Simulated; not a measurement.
**Polymorphs of AgI told apart by optics**

Method, alike for all: unnamed code, PBE, independent particles, without spin-orbit coupling, line width 0.15 eV (Gaussian).

Structure 1:

The structure is hexagonal, space group P6_3mc (No. 186). The conventional cell has a = 4.590 Å, b = 4.590 Å, c = 7.520 Å, α = 90.00°, β = 90.00°, γ = 120.00°. Around I on site b lie 4 Ag at 2.78 to 2.82 Å. Ag on site b has 4 I at 2.78 to 2.82 Å as nearest neighbours.

Structure 2:

It takes space group F-43m (No. 216, cubic). The conventional cell has a = 6.473 Å, b = 6.473 Å, c = 6.473 Å, α = 90.00°, β = 90.00°, γ = 90.00°. I on site c is surrounded by 4 Ag at 2.80 Å. Ag on site a is surrounded by 4 I at 2.80 Å.

Spectrum A:

```tsv
E (eV)	Im ε
0.00	0.00
0.25	0.00
0.50	0.00
0.75	0.00
1.00	0.00
1.25	0.09
1.50	0.67
1.75	0.99
2.00	1.14
2.25	1.26
2.50	1.40
2.75	1.59
3.00	1.91
3.25	2.54
3.50	3.90
3.75	3.95
4.00	3.48
4.25	3.18
4.50	3.04
4.75	3.10
5.00	3.57
5.25	6.98
5.50	9.41
5.75	6.59
6.00	5.61
6.25	5.80
6.50	9.33
6.75	8.38
7.00	8.38
7.25	6.56
7.50	5.44
7.75	5.99
8.00	5.03
8.25	3.63
8.50	2.74
8.75	2.14
9.00	2.14
9.25	2.49
9.50	2.76
9.75	2.30
10.00	1.95
```

Spectrum B:

(E (eV), Im ε): (0.00, 0.00), (0.50, 0.00), (1.00, 0.00), (1.50, 0.56), (2.00, 1.04), (2.50, 1.20), (3.00, 1.50), (3.50, 2.84), (4.00, 4.63), (4.50, 4.45), (5.00, 4.29), (5.50, 4.77), (6.00, 8.92), (6.50, 7.32), (7.00, 7.97), (7.50, 6.44), (8.00, 4.57), (8.50, 2.41), (9.00, 3.07), (9.50, 2.09), (10.00, 1.90)

**Question.** Match each spectrum to its structure.

**Answer.** B is structure 1 (P6_3mc, 34.3 Å³ an atom): least direct gap 1.38 eV, ε∞ = 5.61 along the first axis, strongest peak along the first axis at 6.07 eV. A is structure 2 (F-43m, 33.9 Å³ an atom): least direct gap 1.34 eV, ε∞ = 5.76 along the first axis, strongest peak along the first axis at 5.44 eV.

Wall times in the study that this comes from, which may hold more runs than are used here (PBE, AgI, cutoff 420 eV), on shared hosts:

| run | atoms | k-mesh | dense mesh | hardware | wall time |
| --- | --- | --- | --- | --- | --- |
| SCF and bands | 4 | 6×6×3 | – | 4 threads of Intel Xeon Platinum 8488C (Sapphire Rapids) | 4.8 s |
| SCF and optical response | 4 | 6×6×3 | 9×9×4 | 4 threads of Intel Xeon Platinum 8488C (Sapphire Rapids) | 86 s |
| SCF and bands | 2 | 6×6×6 | – | 4 threads of Intel Xeon Platinum 8559C (Emerald Rapids) | 1.3 s |
| SCF and optical response | 2 | 6×6×6 | 8×8×8 | 4 threads of Intel Xeon Platinum 8559C (Emerald Rapids) | 8.6 s |

[Logs are printed without paths, hosts, clocks, repeated set-up lines and the standing remarks that a program may print on its own settings, such as how far it seeks lower states.]
